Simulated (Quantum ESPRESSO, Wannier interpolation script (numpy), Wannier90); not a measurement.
# FePt: Hall response under strain, part 2 of 2

Aim: follow the Hall conductivities of FePt as the cell is strained.

Quantum ESPRESSO and Wannier90; PBE, plane waves, spinors with spin–orbit coupling; Wannier interpolation.

So far. Step 6 (Interpolation on dense meshes): On the meshes from coarse to fine the spin Hall component z:xy at 300 K reads 352, 348 and 343 (hbar/e) S/cm. The last step changes it by about 1 %, so at the Fermi energy the sum has settled for this model. Step 7 (The state with spin–orbit coupling, Quantum ESPRESSO): The run ends ferromagnetic, in the typed pattern.

## (8) Wannier90

Level of this step: PBE plane-wave DFT on spinors with spin-orbit coupling, PseudoDojo norm-conserving fully relativistic potentials; Wannier functions (Wannier90).

Wannier90 is run for this member, with no localisation steps.

Contents of w.win:

```
num_wann = 36
num_bands = 74
exclude_bands = 1-16
dis_win_max = 68.82
dis_froz_max = 25.33
dis_num_iter = 100
dis_conv_tol = 1e-7
dis_mix_ratio = 0.8
num_iter = 0
conv_tol = 1e-6
conv_window = 4
num_print_cycles = 50
guiding_centres = true
spinors = true
spn_formatted = true
write_u_matrices = true
begin projections
f=0.000000,0.000000,0.000000:s;p;d
f=0.500000,0.500000,0.500000:s;p;d
end projections
begin unit_cell_cart
ang
 2.66790277 0.00000000 0.00000000
 0.00000000 2.66790277 0.00000000
 0.00000000 0.00000000 3.64406032
end unit_cell_cart
begin atoms_frac
Fe 0.00000000 0.00000000 0.00000000
Pt 0.50000000 0.50000000 0.50000000
end atoms_frac
mp_grid = 5 5 4
begin kpoints
 0.0000000000 0.0000000000 0.0000000000
 0.0000000000 0.0000000000 0.2500000000
 0.0000000000 0.0000000000 0.5000000000
 ... (the rest of the uniform mesh)
end kpoints
```

Command:

```bash
OMP_NUM_THREADS=1 mpirun -n 8 wannier90.x w > wannier90.out
```

Output:

```text
[excerpt: banners, tables of k-points and intermediate centres left out]
                                    SYSTEM
                                    ------
                              Lattice Vectors (Ang)
                    a_1     2.667903   0.000000   0.000000
                    a_2     0.000000   2.667903   0.000000
                    a_3     0.000000   0.000000   3.644060
                   Unit Cell Volume:      25.93735  (Ang^3)
                        Reciprocal-Space Vectors (Ang^-1)
                    b_1     2.355103   0.000000   0.000000
[...]
 All done: wannier90 exiting
```

Numbers from this step:

```
gauge-invariant spread : 23.76 Å²
diagonal spread        : 5.40e-4 Å²
off-diagonal spread    : 18.49 Å²
total spread           : 42.25 Å²
```

Interpolated by postw90 (geninterp) along a path through the zone, the model misses the run's bands near the Fermi energy by 20 meV r.m.s. (166 meV at most).

## (9) Interpolation on dense meshes

The same sums are made on Wannier90's model.

Contents of berry.in:

```
seed = w
model = wannier90
reduce_mesh = true
fermi_energy = 22.32919
temperature = 300
threads = 8
electrons = 18
moments = -0.000 -0.000 2.924  -0.000 0.000 0.398
meshes = 35 35 28  75 75 60  115 115 92
outer_window = 12.0 68.82
frozen_window = 12.0 25.33
broadening = 0.1
plane = -0.0 -0.5 -0.5  0 1 0  0 0 1
plane_points = 61
node_window = 0.2
node_mesh = 14
```

Command:

```bash
python berry.py berry.in
```

Output:

```text
Wannier interpolation of Berry-phase quantities

 bands 74, functions 36, k-points 100 (5 5 4), neighbours 6
 states in the outer window: 66 to 73; frozen: 20 to 24
 subspace: Omega_I = 23.7602 A^2 [...]; least singular value of the projections 1.44e-01; [...]; share on the trial orbitals 0.9885
 total spread 42.2478 A^2
   n      centre (A)                     spread (A^2)
   1    0.0000    0.0000    0.0000     1.5609
   2    0.0000    0.0000    0.0000     1.6165
   3    0.0000    0.0000    0.0000     1.6034
   4    0.0000    0.0000    0.0000     1.6650
   5    0.0000    0.0000    0.0000     1.5707
   6    0.0000    0.0000    0.0000     1.6234
[...]
sums are averaged over 16 operations of the point group (8 with time reversal)
 Fermi level of the model for 18 electrons at 300 K: 22.3829 eV (+54 meV from the typed one)
 model ready after 8 s

 anomalous Hall conductivity at the Fermi level (S/cm)
   mesh            T = 0: yz          zx          xy    |  T: yz          zx          xy       seconds   points summed
   35   35   28          0.0         0.0      -939.1  |         0.0         0.0      -895.3      10.2     34300
   75   75   60          0.0         0.0      -869.6  |         0.0         0.0      -903.0       8.9     28800
  115  115   92          0.0         0.0      -847.4  |         0.0         0.0      -871.9      27.0     93600
 mesh 35 35 28: spin Hall z:xy x:yz y:zx     409.6     972.4     324.0; orbital    1528.2     880.4     836.4; Nernst   0.000   0.000  -1.380
 mesh 75 75 60: spin Hall z:xy x:yz y:zx     388.3    1039.3     324.7; orbital    1530.8     898.1     852.9; Nernst   0.000   0.000  -0.584
 mesh 115 115 92: spin Hall z:xy x:yz y:zx     391.8    1045.1     319.9; orbital    1524.6     907.3     854.0; Nernst   0.000   0.000  -0.613
 largest part removed by the averaging on the shifted mesh 35 35 28 (noise of model and mesh): ahc 30, shc 33, ohc 52

 at the Fermi level, T = 300 K: states below 18.000, density of states 1.193 /eV a cell
 anomalous Nernst conductivity yz zx xy (A/(m K)):     0.000     0.000    -0.613
 plasma energies xx yy zz (eV):    6.704    6.704    5.670
 spin moment of the model (muB):    0.000    0.000    3.220
 orbital moment about the atoms (muB):   0.0000   0.0000   0.1305
 spin Hall conductivity ((hbar/e) S/cm); rows current, columns field
   x         0.0        0.0        0.0
             0.0        0.0     1045.1
             0.0     -319.9        0.0
   y         0.0        0.0    -1045.1
             0.0        0.0        0.0
           319.9        0.0        0.0
   z         0.0      391.8        0.0
          -391.8        0.0        0.0
             0.0        0.0        0.0
 orbital (atom-centred) Hall conductivity ((hbar/e) S/cm); rows current, columns field
   x         0.0        0.0        0.0
             0.0        0.0      907.3
             0.0     -854.0        0.0
   y         0.0        0.0     -907.3
             0.0        0.0        0.0
           854.0        0.0        0.0
   z         0.0     1524.6        0.0
         -1524.6        0.0        0.0
             0.0        0.0        0.0
[...]
curvature map on 61 x 61 points: largest |Omega| x y z (A^2)        0.0      217.3      323.7

 touching points of neighbouring bands within 0.2 eV: 5 found (3 s; the search isn't exhaustive)
    k (fractional)              lower band  E-EF (eV)  Chern number
   0.1732   0.4421   0.0000       17       0.093 line or unresolved
   0.4421   0.1732   0.0000       17       0.093 line or unresolved
  -0.4477   0.1831   0.0000       17       0.194 line or unresolved
   0.1831  -0.4477   0.0000       17       0.194 line or unresolved
   0.0000   0.0000  -0.2065       19       0.072       +1

 done after 61 s
```

Wall time 61 s (8 threads); peak memory 0.46 GiB.

Counting electrons on the dense mesh moves the Fermi energy by +54 meV from the typed one; the mesh and smearing of the self-consistent run and the miss of the model all enter. All sums of the script use the moved value.

The model follows the run's bands within 1.5 eV of the Fermi energy to 20 meV r.m.s. and 166 meV at worst, inside the 50 and 400 meV that were set as limits.

On the meshes from coarse to fine the Hall conductivity along the spin axis at 300 K reads -895, -903 and -872 S/cm. The last step changes it by about 4 %.

On the meshes from coarse to fine the spin Hall component z:xy at 300 K reads 410, 388 and 392 (hbar/e) S/cm. The last step changes it by under 1 %, so at the Fermi energy the sum has settled for this model.

## (10) The other members

The remaining members follow the same steps, on meshes that follow the cell. Their meshes and the values on the three meshes of the zone sum are listed; a run whose values don't stand shows the reason.

| run | SCF mesh | Wannier mesh | finest sum | net moment (μB) | Hall value where the run is magnetic, else spin Hall, on the three meshes |
| --- | --- | --- | --- | --- | --- |
| volume strain -0.030 | 8×8×6 | 5×5×4 | 115×115×92 | 3.31 | -857, -841, -851 |
| volume strain +0.030 | 8×8×6 | 5×5×4 | 110×110×88 | 3.39 | -842, -826, -809 |
| volume strain +0.060 | 8×8×6 | 5×5×4 | 110×110×88 | 3.41 | -775, -776, -777 |

## (11) Side by side

| run | Hall conductivity along the spin axis (S/cm) | spin Hall conductivity ((hbar/e) S/cm) | miss along the path near the Fermi energy, r.m.s. (eV) |
| --- | --- | --- | --- |
| unstrained | -825 | 343 | 0.0183 |
| volume strain -0.060 | -872 | 392 | 0.0198 |
| volume strain -0.030 | -851 | 366 | 0.0189 |
| volume strain +0.030 | -809 | 322 | 0.0162 |
| volume strain +0.060 | -777 | 313 | 0.0173 |

The runs together. The anomalous Hall conductivity by shift of the Fermi energy, zero at the neutral filling:

| shift of the Fermi energy (eV) | unstrained (S/cm) | volume strain -0.060 (S/cm) | volume strain -0.030 (S/cm) | volume strain +0.030 (S/cm) | volume strain +0.060 (S/cm) |
| --- | --- | --- | --- | --- | --- |
| -1.50 | -1233 | -545 | -960 | -1550 | -2152 |
| -1.35 | -1531 | -965 | -1312 | -1888 | -1812 |
| -1.20 | -1445 | -1260 | -1315 | -1291 | -1181 |
| -1.05 | -1548 | -1766 | -1657 | -1466 | -1352 |
| -0.90 | -1554 | -2235 | -1996 | -1344 | -1306 |
| -0.75 | -2134 | -2248 | -2320 | -1718 | -1504 |
| -0.60 | -2156 | -2986 | -2404 | -1862 | -1434 |
| -0.45 | -1419 | -2305 | -1745 | -1190 | -1022 |
| -0.30 | -1140 | -1372 | -1257 | -995 | -913 |
| -0.15 | -984 | -1053 | -984 | -913 | -858 |
| 0.00 | -825 | -872 | -851 | -809 | -777 |
| 0.15 | -717 | -756 | -726 | -693 | -675 |
| 0.30 | -560 | -561 | -558 | -541 | -549 |
| 0.45 | -86.6 | 82.8 | 6.3 | -149 | -186 |
| 0.60 | 102 | -133 | -7.2 | 231 | 264 |
| 0.75 | -51.8 | -95.6 | -75.5 | -67.6 | -168 |
| 0.90 | -285 | -144 | -190 | -276 | -167 |
| 1.05 | 550 | 250 | 354 | 838 | 1000 |
| 1.20 | 1108 | 718 | 930 | 1161 | 1094 |
| 1.35 | 1121 | 1104 | 1137 | 1027 | 880 |
| 1.50 | 824 | 1063 | 941 | 639 | 568 |

## (12) A fit, tried on a run left out

If no state crosses the Fermi energy abruptly, the value should move smoothly with the strain ε, and a parabola σ = c0 + c1 ε + c2 ε² should hold the slope and its change. Runs flagged as in doubt, or whose last mesh step exceeds 10 %, are not used. The run “unstrained” is left out of the fit.

| ε | computed (S/cm) | fit | residual |
| --- | --- | --- | --- |
| -0.060 | -872 | -871 | -1 |
| -0.030 | -851 | -853 | 2 |
| 0.030 | -809 | -807 | -2 |
| 0.060 | -777 | -778 | 1 |

Least squares gives c0 = -831.8, c1 = 773.3 and c2 = 2037 S/cm, with an r.m.s. residual of 1.7. At ε = 0.000 the fit gives (-831.8) + (773.3) × (0.000) + (2037) × (0.000)² = -832, and the run left out has -825.

## (13) What came out

```json
{"Hall conductivity along the spin axis, unstrained": "-825 S/cm", "Hall conductivity along the spin axis, volume strain -0.060": "-872 S/cm", "Hall conductivity along the spin axis, volume strain -0.030": "-851 S/cm", "Hall conductivity along the spin axis, volume strain +0.030": "-809 S/cm", "Hall conductivity along the spin axis, volume strain +0.060": "-777 S/cm"}
```

In words: The Hall conductivity along the spin axis spans 11 % of its largest size. Atoms moved with the cell and were not relaxed. The fit misses the run left out by 7 S/cm, against a spread of 95 over the series. All runs share the errors of the recipe, which such a test can't show. The net moments of the self-consistent runs, an atom, are 1.68 μB (unstrained), 1.64 μB (volume strain -0.060), 1.66 μB (volume strain -0.030), 1.70 μB (volume strain +0.030) and 1.71 μB (volume strain +0.060). The last mesh step of the sums reaches 31 S/cm, and differences under that aren't resolved. Only the intrinsic part is computed; wherever there are carriers, scattering adds side-jump and skew parts of either sign. The typed magnetic state was kept.

[Logs and program files are shortened in this print: banners, set-up blocks, solver, clock and traceback lines can be left out without a mark of their own.]

[Logs are printed without paths, hosts, clocks, repeated set-up lines and the standing remarks that a program may print on its own settings, such as how far it seeks lower states.]

[Hosts, paths, dates, database ids (printed as entryN), source tags and the programs' standing remarks are cut or masked in the printed files.]

[Where a cell is said to come from a database of computed structures, the database is the Materials Project.]

[Lattice constants of own cells that a recipe calls measured were typed without a cited source.]

[This study's Quantum ESPRESSO runs used version 7.5.]
